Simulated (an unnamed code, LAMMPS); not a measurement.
**What do other settings change for amorphous polyisobutylene (as short chains C22H46) at 580 K (136 atoms)?**

Density of this cell: 0.728 g/cm³. The cell holds 136 atoms: 44 C and 92 H. Its edges and angles: a = 11.232 Å, b = 11.232 Å, c = 11.232 Å, α = 90.0°, β = 90.0°, γ = 90.0°. 2 polyisobutylene chains of 5 units with methyl end groups placed at random, at 0.728 g/cm³; overlaps pushed apart, then 20 ps at 800 K with MMFF94 bonds, angles, torsions, charges and radii (Halgren, J. Comput. Chem. 17, 490 (1996)) in harmonic and 12-6 forms. Snapshot after 30 ps at 580 K and fixed volume.

Geometry: as built.

Reference run: Kohn-Sham DFT, PBE+D4, PAW (set soft_2), plane waves (unnamed code), cutoff 420 eV, Γ point, fixed occupations.

```
r.m.s. force component                           : 1.26 eV/Å
pressure                                         : 2.565 GPa
gap (highest filled to lowest empty level) : 5.002 eV
SCF cycles                                       : 9
time                                             : 15 s on 4 threads of Arm Neoverse V2, shared host
```

**Question.** The same geometry is run again with each of these changes. How far do the results move, and how long does each run take?
- k-mesh 2×2×2
- JTH PAW set (780 eV)
- cutoff 250 eV
- support functions high
- accuracy = "high" and hamiltonian.xc = "r2scan"

Differences are against the plane-wave reference (Kohn-Sham DFT, PBE+D4, PAW (set soft_2), plane waves), whose r.m.s. force component is 1.26 eV/Å. Energies are set beside the reference only for runs with its functional, potentials and electron count. The program adds a Pulay correction for the finite basis to its stress, so pressure follows the cutoff otherwise than in a code without one. Times are for 4 threads of Arm Neoverse V2, shared host. The reference's time includes ELF and grids, which some other runs skip.

```
                                            run  Δ force, r.m.s. (meV/Å)  share of r.m.s. force (%)  Δ energy (meV/atom)  Δ pressure (GPa)  Δ gap (eV)  cycles     time  host memory (GiB)
                                      reference                        -                          -                    -                 -           -       9     15 s                1.4
                                   k-mesh 2×2×2                     3.20                      0.254               -0.274           -0.0067     -0.0071       9     99 s                7.2
                           JTH PAW set (780 eV)                     8.29                      0.658                    -           -0.0294     -6.0e-4      11     38 s                5.5
                                  cutoff 250 eV                      141                       11.2                  205              1.69      -0.031       9    8.5 s               0.79
                         support functions high                     5.76                      0.457                -3.42           -0.0385           0      16  3.1 min                4.6
accuracy = "high" and hamiltonian.xc = "r2scan"                      130                       10.3                    -             -1.24       0.581      10     74 s                7.6
```

The change to JTH PAW set (780 eV) moves the forces by 8.3 meV/Å r.m.s. (0.66 %). Left aside, for changing more than the model or being in doubt: accuracy = "high" and hamiltonian.xc = "r2scan" (130 meV/Å). Among numerical settings the force difference runs from 3.2 meV/Å (k-mesh 2×2×2) to 141 meV/Å (cutoff 250 eV). At 136 atoms the run with support functions high takes roughly 12 times the time of plane waves (whose run also made extra analyses, so the like-for-like ratio is larger), in 16 SCF cycles against 9. Differences between support functions and plane waves include what basis error the plane-wave run still has. 

[Logs are printed without paths, hosts, clocks, repeated set-up lines and the standing remarks that a program may print on its own settings, such as how far it seeks lower states.]

[Hosts, paths, dates, database ids (printed as entryN), source tags and the programs' standing remarks are cut or masked in the printed files.]

[The MMFF94 radii named for the starting cell were scaled by 0.96; in molecules described by MMFF94, hydrogen bound to N, O or S took a small fixed 12-6 site in their place.]
